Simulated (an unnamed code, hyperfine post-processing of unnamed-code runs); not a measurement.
# Fermi-contact shifts in Li3FePCO7, part 2 of 2

Aim: the shifts that the unpaired electrons of Fe give to the NMR lines of 7Li, 31P and 13C in Li3FePCO7 at 330 K.

DFT, PBEsol+U, plane-wave PAW, default files, collinear spin, scalar-relativistic.

So far. Step 2 (Saturated spin state): Spin density in the ac plane at fractional y = 0.250, with atoms of Fe and P and O and C and Li within 0.2 Å of it.

## Step 3: One ion reversed at a time

Above the ordering point the moments are not free: their couplings set the Weiss constant, which scales every shift. Reversing one ion measures these couplings, and shows at once how much of each shift that ion sends.

The input, input.yaml:

```yaml
crystal:
  lattice:
    - [5.0391004266, 0.0, 0.0]
    - [0.0, 6.450115, 0.0]
    - [-1.0128551324, 0.0, 8.5068022201]
  atoms:
    - { symbol: Fe, position: [0.2126119797, 0.25, 0.3317053706], spin: -3.4 }
    - { symbol: Fe, position: [0.7873880203, 0.75, 0.6682946294], spin: 3.4 }
    - { symbol: P, position: [0.2657706775, 0.75, 0.4100410141] }
    - { symbol: P, position: [0.7342293225, 0.25, 0.5899589859] }
    - { symbol: O, position: [0.8419448441, 0.4377425177, 0.6940397526] }
    - { symbol: O, position: [0.8419448441, 0.0622574823, 0.6940397526] }
    - { symbol: O, position: [0.1580551559, 0.5622574823, 0.3059602474] }
    - { symbol: O, position: [0.1580551559, 0.9377425177, 0.3059602474] }
    - { symbol: O, position: [0.4099234992, 0.25, 0.9002560558] }
    - { symbol: O, position: [0.5900765008, 0.75, 0.0997439442] }
    - { symbol: O, position: [0.5774873844, 0.75, 0.4300054563] }
    - { symbol: O, position: [0.4225126156, 0.25, 0.5699945437] }
    - { symbol: O, position: [0.4867931106, 0.75, 0.83629384] }
    - { symbol: O, position: [0.5132068894, 0.25, 0.16370616] }
    - { symbol: O, position: [0.0887497143, 0.25, 0.0621297581] }
    - { symbol: O, position: [0.9112502857, 0.75, 0.9378702419] }
    - { symbol: O, position: [0.8340800599, 0.25, 0.4276889167] }
    - { symbol: O, position: [0.1659199401, 0.75, 0.5723110833] }
    - { symbol: C, position: [0.3361517228, 0.25, 0.0394531139] }
    - { symbol: C, position: [0.6638482772, 0.75, 0.9605468861] }
    - { symbol: Li, position: [0.2736176506, 0.0143902151, 0.7254841758] }
    - { symbol: Li, position: [0.7263823494, 0.9856097849, 0.2745158242] }
    - { symbol: Li, position: [0.2736176506, 0.4856097849, 0.7254841758] }
    - { symbol: Li, position: [0.7263823494, 0.5143902151, 0.2745158242] }
    - { symbol: Li, position: [0.195759229, 0.75, 0.1030592415] }
    - { symbol: Li, position: [0.804240771, 0.25, 0.8969407585] }
magnetization:
  spin_polarized: true
kpoints:
  mp_grid: { grid: [5, 4, 3] }
scf:
  lower_state_search: "off"
  occupations: { method: fermi_dirac, width: 0.02 }
hamiltonian:
  xc: pbesol
  hubbard: [{ species: Fe, l: d, u_eff: 4 }]
output:
  efg:
    contact_densities: true
    quadrupole_moments_barn: { O: -0.02558, Li: -0.0401 }
  forces: false
```

Started as:

```bash
$ dft run input.yaml --threads 4 --pin off --max-ram 16384MiB --backend cpu --events-out ev --progress --plain --runs-dir out
```

The program printed:

```text
[a pick of lines, long numbers rounded; other set-up, energy and force rows are left out]
[...]
atom   1  Fe V_zz =   +15.292902   η = 0.4065   by run symmetry: allowed
[...]
atom   2  Fe V_zz =   +15.292927   η = 0.4065   by run symmetry: allowed
[...]
atom   3  P  V_zz =    +1.235449   η = 0.9343   by run symmetry: allowed
[...]
atom   4  P  V_zz =    +1.235454   η = 0.9343   by run symmetry: allowed
[...]
atom   5  O  V_zz =    +8.421108   η = 0.1915   by run symmetry: allowed   C_q = -5.2086 MHz
[...]
atom   6  O  V_zz =    +8.421108   η = 0.1915   by run symmetry: allowed   C_q = -5.2086 MHz
[...]
atom   7  O  V_zz =    +8.421105   η = 0.1915   by run symmetry: allowed   C_q = -5.2086 MHz
[...]
atom   8  O  V_zz =    +8.421105   η = 0.1915   by run symmetry: allowed   C_q = -5.2086 MHz
[...]
atom   9  O  V_zz =   +11.490884   η = 0.9025   by run symmetry: allowed   C_q = -7.1074 MHz
[...]
atom  16  O  V_zz =   +10.568245   η = 0.8268   by run symmetry: allowed   C_q = -6.5367 MHz
[...]
atom  17  O  V_zz =    +8.724538   η = 0.1242   by run symmetry: allowed   C_q = -5.3963 MHz
[...]
atom  18  O  V_zz =    +8.724539   η = 0.1242   by run symmetry: allowed   C_q = -5.3963 MHz
[...]
atom  19  C  V_zz =    +2.606340   η = 0.0859   by run symmetry: allowed
[...]
atom  20  C  V_zz =    +2.606337   η = 0.0859   by run symmetry: allowed
[...]
atom  21  Li V_zz =    +0.105539   η = 0.8132   by run symmetry: allowed   C_q = -0.1023 MHz
[...]
atom  22  Li V_zz =    +0.105539   η = 0.8132   by run symmetry: allowed   C_q = -0.1023 MHz
[...]
atom  23  Li V_zz =    +0.105539   η = 0.8132   by run symmetry: allowed   C_q = -0.1023 MHz
[...]
atom  24  Li V_zz =    +0.105539   η = 0.8132   by run symmetry: allowed   C_q = -0.1023 MHz
[...]
atom  25  Li V_zz =    -0.229414   η = 0.5542   by run symmetry: allowed   C_q = +0.2224 MHz
[...]
atom  26  Li V_zz =    -0.229414   η = 0.5542   by run symmetry: allowed   C_q = +0.2224 MHz
[...]
Occupation matrices written to <dir>
```

Run time: 59 s. Hardware: 4 threads of Intel Xeon Platinum 8488C (Sapphire Rapids), shared host; peak memory 1.8 GiB.

The parallel state has -19953.9266 eV at zero smearing. Each flip reverses one ion with all its periodic images. It gives an energy and, by half the change of the contact field, the share of that set of ions in each shift at 330 K (ppm; atoms of one site can get unlike shares):

| atom reversed | energy (eV) | change (meV) | Li(1) | Li(2) | P | C | O(1) | O(2) | O(3) |
| --- | --- | --- | --- | --- | --- | --- | --- | --- | --- |
| Fe1 | -19953.9282 | -1.6 | -33 / 25 | 96 / 100 | 1420 / 6180 | -748 / 4.3 | 292 / 13600 | 92 / 723 | 14 / 12300 |

In mean-field theory Θ = ΔE (S + 1) / (6 S k_B): Θ = -5 K. Couplings between an ion and its own images are missing, and in this cell images lie no farther than 1.2 times the shortest distance between magnetic ions, so couplings that may matter are lost and this Θ is not relied on. Θ = 0 is used for the shifts.

## Step 4: Other levels of theory

Spin transfer to the ligands hangs on how far the functional delocalises the open shell, so other levels show how much the fields depend on it.

Contact fields (T) with all moments parallel; times on 4 threads of Intel Xeon Platinum 8488C (Sapphire Rapids), shared host.

| level | moment (μB) | time | Li(1) | Li(2) | P | C | O(1) | O(2) |
| --- | --- | --- | --- | --- | --- | --- | --- | --- |
| PBEsol +U Fe 4 eV | 8.00 | 39 s | -0.00195 | 0.0484 | 1.87 | -0.183 | 3.42 | 0.200 |
| PBEsol +U Fe 3 eV | 8.00 | 34 s | -0.00241 | 0.0523 | 1.92 | -0.205 | 3.64 | 0.216 |
| PBEsol | 8.00 | 29 s | -0.00798 | 0.0676 | 1.92 | -0.293 | 4.27 | 0.268 |

## Step 5: From fields to shifts

The shift is δ = B · g μB (S + 1) / (3 k_B (T − Θ)) with g = 2; at 330 K and Θ = 0 K one tesla gives 4071 ppm. The anisotropy is a sum over point dipoles on the Fe ions, scaled alike; on atoms bound to Fe, spin in their own p shell adds an anisotropy that this leaves out.

| site | nucleus | δ_iso (ppm) | reduced anisotropy (ppm) | asymmetry |
| --- | --- | --- | --- | --- |
| Li(1) | 7Li | -7.9 | 690 | 0.59 |
| Li(2) | 7Li | 197 | -588 | 0.46 |
| P | 31P | 7590 | 744 | 0.84 |
| C | 13C | -743 | 1690 | 0.10 |
| O(1) | 17O | 13900 | 3440 | 0.02 |
| O(2) | 17O | 815 | 486 | 0.30 |
| O(3) | 17O | 12300 | 2220 | 0.28 |
| O(4) | 17O | 8910 | 2640 | 0.27 |
| O(5) | 17O | 8470 | 2600 | 0.01 |
| O(6) | 17O | 13600 | 3150 | 0.14 |

The reduced anisotropy is δ_zz − δ_iso, with zz the principal value farthest from δ_iso. The Weiss constant adds its own doubt: exchange couplings from semilocal functionals with a U can miss even their sign, and a Θ lower by 100 K would lower every shift by 23 %.

7Li MAS at 11.7 T (193.6 MHz), 60 kHz, 330 K; contact and dipolar shift alone, no orbital or quadrupolar part; lines under 1.5 % of the strongest are left out. NMR lines, with heights relative to the strongest:

| position (ppm) | label | intensity |
| --- | --- | --- |
| -937.6 | Li(1) -3 | 1.7 |
| -627.7 | Li(1) -2 | 9.2 |
| -422.9 | Li(2) -2 | 6.0 |
| -317.8 | Li(1) -1 | 57 |
| -113.0 | Li(2) -1 | 15 |
| -7.9 | Li(1) centre | 100 |
| 196.9 | Li(2) centre | 64 |
| 302.0 | Li(1) +1 | 38 |
| 506.8 | Li(2) +1 | 24 |
| 611.9 | Li(1) +2 | 16 |
| 816.7 | Li(2) +2 | 2.7 |
| 921.8 | Li(1) +3 | 2.9 |

31P MAS at 11.7 T (201.8 MHz), 60 kHz, 330 K; contact and dipolar shift alone, no orbital or quadrupolar part; lines under 1.5 % of the strongest are left out. NMR lines, with heights relative to the strongest:

| position (ppm) | label | intensity |
| --- | --- | --- |
| 6702.9 | P -3 | 5.2 |
| 7000.1 | P -2 | 21 |
| 7297.4 | P -1 | 77 |
| 7594.6 | P centre | 100 |
| 7891.9 | P +1 | 64 |
| 8189.2 | P +2 | 25 |
| 8486.4 | P +3 | 6.3 |

## Step 6: Results

```
spin of Fe                                   : 2.00
Weiss constant, mean field (rough, not used) : -5 K
7Li contact shift at 330 K, Θ = 0 K          : -7.9, 197 ppm
31P contact shift at 330 K, Θ = 0 K          : 7590 ppm
13C contact shift at 330 K, Θ = 0 K          : -743 ppm
17O contact shift at 330 K, Θ = 0 K          : 13900, 815, 12300, 8910, 8470, 13600 ppm
```

**Reading.** At 330 K the Fe moments shift 7Li on Li(1) by -7.9 ppm, 7Li on Li(2) by 197 ppm, 31P on P by 7590 ppm, 13C on C by -743 ppm, 17O on O(1) by 13900 ppm and 17O on O(2) by 815 ppm, scaled with a pure Curie law. No measured Weiss constant is at hand, and the one from single flips is too rough to scale with, so the shifts are given for a pure Curie law; each 30 K of Θ would move them by about 9 %. Over the levels shown that keep the moment, the field at Li(1) runs from -0.00798 T (PBEsol) to -0.00195 T (PBEsol +U Fe 4 eV). 1 further run of this session (trial settings, or flips that did not finish) is not shown. The shift of Li(1) and C is negative: the spin density at the nucleus is opposite to the Fe moments, the mark of spin polarisation outweighing delocalisation. All this holds only well above the ordering temperature and the strongest exchange, neither of which is computed. The orbital (chemical) shift and the pseudocontact shift from g anisotropy are not included. The moment is taken as spin only; Fe in this state can carry an orbital part, which raises the real effective moment. For anions bound to the magnetic ion the point-dipole anisotropy lacks the spin in their own p orbitals, and their lines are broad and relax fast. On O(2) total and valence fields differ by over a quarter of the total (by up to 0.31 times the total); that core part hangs on the functional and on the program's treatment of the cores, and where it exceeds the total neither size nor sign of the shift is settled. The dipole sum is for a spherical crystallite; bulk susceptibility, which broadens real lines, and quadrupolar couplings are left out.

[Logs are printed without paths, hosts, clocks, repeated set-up lines and the standing remarks that a program may print on its own settings, such as how far it seeks lower states.]

[Hosts, paths, dates, database ids (printed as entryN), source tags and the programs' standing remarks are cut or masked in the printed files.]
